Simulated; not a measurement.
# Calculated records

**Lattice dynamics of P (Cmce, 4 atoms in the cell)**

The structure is orthorhombic, space group Cmce (No. 64). The conventional cell has a = 3.317 Å, b = 10.301 Å, c = 4.201 Å, α = 90.00°, β = 90.00°, γ = 90.00°. P has 3 P at 2.23 to 2.25 Å nearest.

```
method                                                  : DFT PBEsol, scalar-relativistic, plane waves, PAW; PAW set soft_1
program                                                 : unnamed code
settings of one run                                     : cutoff 420 eV, 16×16×12 k-mesh, Methfessel-Paxton occupations, smearing width 0.2 eV, PAW set soft 1
cost                                                    : 4 runs, 1.8 min in all on 8 threads of Arm Neoverse V1, shared host (the runs of this entry)
notes                                                   : With no gap, or one that is small against the smearing, the frequencies hang on the k mesh and the smearing, most of all near Kohn anomalies. The PAW files were made for PBE and serve the other functionals too. These are harmonic frequencies at zero temperature: anharmonic shifts, linewidths and thermal expansion are left out.
space group after relaxation (within 0.01 Å)            : Cmce
volume per atom                                         : 17.9 Å³
electronic character                                    : no gap on this mesh
highest optical mode at the zone centre (no LO-TO term) : 457 cm⁻¹
lowest optical zone-centre mode                         : 88.2 cm⁻¹
imaginary modes at Γ (the only wavevector solved)       : none
```

The structure is stable against zone-centre distortions, since no mode there is imaginary; other wavevectors were not solved, so zone-boundary instabilities are untested. The optical modes at Γ span 88 to 457 cm⁻¹.

[Logs are printed without paths, hosts, clocks, repeated set-up lines and the standing remarks that a program may print on its own settings, such as how far it seeks lower states.]

[Hosts, paths, dates, database ids (printed as entryN), source tags and the programs' standing remarks are cut or masked in the printed files.]
